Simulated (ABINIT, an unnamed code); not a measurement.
# A GW chain in ABINIT: Be2C (Fm-3m), part 3 of 3

Wanted: ground state, empty states, screening and self-energy for Be2C (Fm-3m).

ABINIT 10.8.3.22 (patched build); PBE and many-body steps on it, plane waves. Known limits of the many-body steps: not at the basis limit; coarse k mesh.

So far. Step 3 (Bands along the symmetry lines): The gap is 1.174 eV, as in the run before at this level. Step 4 (Empty states on the mesh, 4×4×4 mesh, 28 bands): On this mesh the gap is 1.174 eV.

The database entry behind the starting cell differs from later determinations by our own check (0.1 to 0.3 % short, probably kX units), so it need not match the best structure at ambient conditions.

## Step 5: Screening, 4×4×4 mesh, 24 bands, screening to 119.7 eV

The RPA dielectric matrix is built and inverted for each q.

This step: RPA screening on PBE, plane waves, norm-conserving pseudopotentials.

Input file run.abi:

```
acell 3*1.0 Angstrom
rprim 
  -0.000000000000 2.165000000000 2.165000000000
  2.165000000000 0.000000000000 2.165000000000
  2.165000000000 2.165000000000 -0.000000000000
ntypat 2
znucl 4 6
natom 3
typat 1 1 2
xred 
  0.250000000000 0.250000000000 0.250000000000
  0.750000000000 0.750000000000 0.750000000000
  0.000000000000 0.000000000000 0.000000000000
pp_dirpath "pseudos"
pseudos "Be.upf, C.upf"
ecut 38
ngkpt 4 4 4
nshiftk 1
shiftk 0 0 0
kptopt 1
chksymbreak 0
istwfk *1
occopt 1
irdwfk 1
optdriver 3
nband 24
ecuteps 4.4
inclvkb 2
awtr 1
symchi 1
indata_prefix "in"
outdata_prefix "out"
tmpdata_prefix "tmp"
```

Launch:

```console
abinit run.abi > log
```

Numbers of over 12 decimals in the logs are rounded to 6 here.

What it wrote:

```text
.Version 10.8.3.22 of ABINIT. v10.8.2 released Aug 2026.

 Symmetries : space group Fm -3 m (#225); Bravais cF (face-center cubic)
[... echo of the input left out ...]
== DATASET  1 ==================================================================
-   mpi_nproc: 1, omp_nthreads: -1 (-1 if OMP is not activated)

--- !DatasetInfo
iteration_state: {dtset: 1, }
dimensions: {natom: 3, nkpt: 8, mband: 24, nsppol: 1, nspinor: 1, nspden: 1, mpw: 1540, }
cutoff_energies: {ecut:  38.0, pawecutdg:  -1.0, }
electrons: {nelect:   1.20000000E+01, charge:   0.00000000E+00, occopt:   1.00000000E+00, tsmear:   1.00000000E-02, }

 SCREENING: Calculation of the susceptibility and dielectric matrices

 Based on a program developped by R.W. Godby, V. Olevano, G. Onida, and L. Reining.
 Incorporated in ABINIT by V. Olevano, G.-M. Rignanese, and M. Torrent.
.Using double precision arithmetic ; gwpc =  8

[... cell and pseudopotentials left out ...]
--------------------------------------------------------------------------------

 ==== K-mesh for the wavefunctions ====
 Number of points in the irreducible wedge :     8
[... list of points left out ...]
 Together with 48 symmetry operations and time-reversal symmetry
 yields    64 points in the full Brillouin Zone.

 ==== Q-mesh for the screening function ====
 Number of points in the irreducible wedge :     8
[... list of points left out ...]
 Together with 48 symmetry operations and time-reversal symmetry
 yields    64 points in the full Brillouin Zone.

 setmesh: FFT mesh size selected  =    24x   24x   24
          total number of points  =        13824

 vcoul_init : cutoff-mode = AUXILIARY_FUNCTION
 q-points for optical limit:   1
     1)      0.000010    0.000020    0.000030

- screening: taking advantage of time-reversal symmetry
- Maximum band index for partially occupied states nbvw = 6
- Remaining bands to be divided among processors   nbcw = 18
- Number of bands treated by each node ~18

 Number of electrons calculated from density =   12.0000; Expected =   12.0000
 average of density, n =  0.087616
 r_s =    1.3967
 omega_plasma =   28.5526 [eV]

 calculating chi0 at frequencies [eV] :
  1    0.000000E+00    0.000000E+00
  2    0.000000E+00    2.855263E+01

--------------------------------------------------------------------------------
  q-point number  1        q = ( 0.000000, 0.000000, 0.000000) [r.l.u.]
--------------------------------------------------------------------------------
[... chi0 elements left out ...]
 For q-point:  0.000010 0.000020 0.000030
  dielectric constant =   8.2497
  dielectric constant without local fields =   9.0110

  Average fulfillment of the sum rule on Im[epsilon] for q-point    1 :     40.14  [%]
[... wings left out ...]
  q-point number  2        q = ( 0.250000, 0.000000, 0.000000) [r.l.u.]
--------------------------------------------------------------------------------
[... chi0 elements left out ...]
  Average fulfillment of the sum rule on Im[epsilon] for q-point    2 :     65.23  [%]

 [... 6 further q-points ...]
```

This step gave:

* ε∞ with local fields, on this mesh, along the program's q direction: 8.250
* the same without local fields: 9.011
* plasma frequency: 28.55 eV
* plane waves in the screening matrix: 59

Local fields lower ε∞ by 8 %. On a Γ-centred mesh this coarse the value itself is usually too large, while a short band sum pulls it down.

## Step 6: Self-energy, 4×4×4 mesh, 24 bands, screening to 119.7 eV

The self-energy is evaluated for the states that the input lists, and the levels follow from it, in one-shot runs by the linearised quasiparticle equation.

This step: G0W0 on PBE, plane waves, norm-conserving pseudopotentials.

Changes to run.abi since step 5:

```diff
@@ -24,8 +24,17 @@
 irdwfk 1
-optdriver 3
+optdriver 4
 nband 24
+gwcalctyp 0
+ecutsigx 38
+symsigma 1
+nkptgw 2
+kptgw 
+  0.0000000000 0.0000000000 0.0000000000
+  0.5000000000 0.5000000000 0.0000000000
+bdgw 
+  4 9
+  5 8
 ecuteps 4.4
-inclvkb 2
-awtr 1
-symchi 1
+irdscr 1
+ppmodel 1
 indata_prefix "in"
```

Launch:

```console
abinit run.abi > log
```

What it wrote:

```text
.Version 10.8.3.22 of ABINIT. v10.8.2 released Aug 2026.

 Symmetries : space group Fm -3 m (#225); Bravais cF (face-center cubic)
[... echo of the input left out ...]
== DATASET  1 ==================================================================
-   mpi_nproc: 1, omp_nthreads: -1 (-1 if OMP is not activated)

--- !DatasetInfo
iteration_state: {dtset: 1, }
dimensions: {natom: 3, nkpt: 8, mband: 24, nsppol: 1, nspinor: 1, nspden: 1, mpw: 1540, }
cutoff_energies: {ecut:  38.0, pawecutdg:  -1.0, }
electrons: {nelect:   1.20000000E+01, charge:   0.00000000E+00, occopt:   1.00000000E+00, tsmear:   1.00000000E-02, }

 SIGMA: Calculation of the GW corrections

 Based on a program developped by R.W. Godby, V. Olevano, G. Onida, and L. Reining.
 Incorporated in ABINIT by V. Olevano, G.-M. Rignanese, and M. Torrent.
.Using double precision arithmetic ; gwpc =  8

[... cell and pseudopotentials left out ...]
--------------------------------------------------------------------------------

 ==== K-mesh for the wavefunctions ====
 Number of points in the irreducible wedge :     8
[... list of points left out ...]
 Together with 48 symmetry operations and time-reversal symmetry
 yields    64 points in the full Brillouin Zone.

 ==== Q-mesh for screening function ====
 Number of points in the irreducible wedge :     8
[... list of points left out ...]
 Together with 48 symmetry operations and time-reversal symmetry
 yields    64 points in the full Brillouin Zone.

 vcoul_init : cutoff-mode = AUXILIARY_FUNCTION
 q-points for optical limit:   1
     1)      0.000010    0.000020    0.000030
 setmesh: FFT mesh size selected  =    36x   36x   36
          total number of points  =        46656

 Number of electrons calculated from density =   12.0000; Expected =   12.0000
 average of density, n =  0.087616
 r_s =    1.3967
 omega_plasma =   28.5526 [eV]

 === KS Band Gaps ===
  >>>> For spin  1
   Minimum direct gap =   4.1717 [eV], located at k-point      :   0.0000  0.0000  0.0000
   Fundamental gap    =   1.1744 [eV], Top of valence bands at :   0.0000  0.0000  0.0000
                                       Bottom of conduction at :   0.5000  0.5000  0.0000
 SIGMA fundamental parameters:
 PLASMON POLE MODEL  1
 number of plane-waves for SigmaX                 1471
 number of plane-waves for SigmaC and W             59
 number of plane-waves for wavefunctions          1471
 number of bands                                    24
 number of independent spin polarizations            1
 number of spinorial components                      1
 number of k-points in IBZ                           8
 number of q-points in IBZ                           8
 number of symmetry operations                      48
 number of k-points in BZ                           64
 number of q-points in BZ                           64
 number of frequencies for dSigma/dE                 9
 frequency step for dSigma/dE [eV]                0.25
 number of omega for Sigma on real axis              0
 max omega for Sigma on real axis  [eV]           0.00
 zcut for avoiding poles [eV]                     0.10

 EPSILON^-1 parameters (SCR file):
 dimension of the eps^-1 matrix on file             59
 dimension of the eps^-1 matrix used                59
 number of plane-waves for wavefunctions          1471
 number of bands                                    24
 number of q-points in IBZ                           8
 number of frequencies                               2
 number of real frequencies                          1
 number of imag frequencies                          1

 matrix elements of self-energy operator (all in [eV])

 Perturbative Calculation

--- !SelfEnergy_ee
iteration_state: {dtset: 1, }
kpoint     : [   0.000,    0.000,    0.000, ]
spin       : 1
KS_gap     :    4.172
QP_gap     :    5.113
Delta_QP_KS:    0.941
data: !SigmaeeData |
     Band     E0 <VxcDFT>   SigX SigC(E0)      Z dSigC/dE  Sig(E)    E-E0       E
        4   8.015 -15.028 -17.183   2.440   0.808  -0.238 -14.798   0.231   8.245
        5   8.015 -15.028 -17.183   2.440   0.808  -0.238 -14.798   0.231   8.245
        6   8.015 -15.028 -17.183   2.440   0.808  -0.238 -14.798   0.231   8.245
        7  12.187 -11.931  -6.659  -3.858   0.829  -0.207 -10.759   1.172  13.358
        8  12.187 -11.931  -6.659  -3.858   0.829  -0.207 -10.759   1.172  13.358
        9  12.187 -11.931  -6.659  -3.858   0.829  -0.207 -10.759   1.172  13.358

--- !SelfEnergy_ee
iteration_state: {dtset: 1, }
kpoint     : [   0.500,    0.500,    0.000, ]
spin       : 1
KS_gap     :    5.895
QP_gap     :    6.841
Delta_QP_KS:    0.945
data: !SigmaeeData |
     Band     E0 <VxcDFT>   SigX SigC(E0)      Z dSigC/dE  Sig(E)    E-E0       E
        5   3.294 -13.356 -17.222   3.524   0.792  -0.262 -13.627  -0.271   3.023
        6   3.294 -13.356 -17.222   3.524   0.792  -0.262 -13.627  -0.271   3.023
        7   9.189 -11.110  -6.719  -3.578   0.829  -0.206 -10.436   0.674   9.864
        8  13.803 -12.523  -6.887  -4.295   0.822  -0.216 -11.420   1.103  14.906

== END DATASET(S) ==============================================================
================================================================================

 -outvars: echo values of variables after computation  --------
           etotal      0.0000000000E+00
            nband          24
             nkpt           8
          spgroup         225
 [... the other variables as echoed above ...]

 Calculation completed.
```

Numbers from this step:

| Property | Result |
| --- | --- |
| G0W0 gap on the points computed | 1.619 eV |
| starting gap on the mesh | 1.174 eV |
| k of the valence top | 0, 0, 0 |
| k of the conduction bottom | 0.5, 0.5, 0 |
| Z at the valence top | 0.808 |
| Z at the conduction bottom | 0.829 |
| least direct G0W0 gap on the computed points | 5.113 eV |

The gap on the mesh goes from 1.17 eV to 1.62 eV, a correction of +0.44 eV.

Limits: finite bands, cutoff and mesh; coarse k mesh. v1 is the top filled band, c1 the lowest empty one. Levels before and after the correction, in eV, zero at the valence-band top of each column:

```tsv
	conduction bottom	valence top
Kohn-Sham	1.17	0.00
G0W0	1.62	0.00
```

```tsv
	level	energy (eV)
Kohn-Sham	Γ v3-v1	0.000
Kohn-Sham	Γ c1-c3	4.172
Kohn-Sham	(0.5 0.5 0) v2-v1	-4.721
Kohn-Sham	(0.5 0.5 0) c1	1.174
Kohn-Sham	(0.5 0.5 0) c2	5.788
G0W0	Γ v3-v1	0.000
G0W0	Γ c1-c3	5.113
G0W0	(0.5 0.5 0) v2-v1	-5.222
G0W0	(0.5 0.5 0) c1	1.619
G0W0	(0.5 0.5 0) c2	6.661
```

## Step 8: What came out

| Quantity | Value |
| --- | --- |
| PBE gap | 1.17 eV, indirect |
| G0W0 gap on the mesh | 1.62 eV |
| GW settings | 4×4×4 mesh, 24 bands, screening to 119.7 eV, Godby-Needs plasmon pole |
| known limits | not at the basis limit; coarse k mesh |

What this shows: G0W0 moves the gap on the mesh from 1.17 eV to 1.62 eV (+0.44 eV), with Z of 0.81 and 0.83 at the edges. Local fields lower the RPA ε∞ on this mesh from 9.01 to 8.25; a Γ-centred mesh this coarse tends to raise both, most where the direct gap is narrow, while a short band sum lowers them. Only 2 of the mesh's irreducible points were corrected, so a valley elsewhere could overtake. Bands and cutoff are finite, so the gap is not at the basis limit. The miss can reach some tenths of an eV and take either sign; the mesh is an error of its own. In the G0W0 run levels were corrected at 2 k points alone, so a gap called «on the mesh» is the least over those, and an edge elsewhere would be missed. The 4×4×4 mesh is coarse for this cell, which bears on the long-range parts of exchange and screening.

[Paths, hosts, dates, memory and timing lines, banners, echoed tables and standing remarks are left out of the program output.]

[Logs are printed without paths, hosts, clocks, repeated set-up lines and the standing remarks that a program may print on its own settings, such as how far it seeks lower states.]

[Runs of the session that timed out or met a known fault of the program may be left out.]

[Hosts, paths, dates, database ids (printed as entryN), source tags and the programs' standing remarks are cut or masked in the printed files.]

[G0W0 gaps are taken among the corrected bands and points alone; a level outside them can change the order at an edge.]

[Where the unnamed code stands beside ABINIT at settings called matched, ABINIT's density can come from a denser mesh and the files from another edition; pairs whose starting gaps differed by over 0.03 eV were left out, so agreement reads better than it is.]
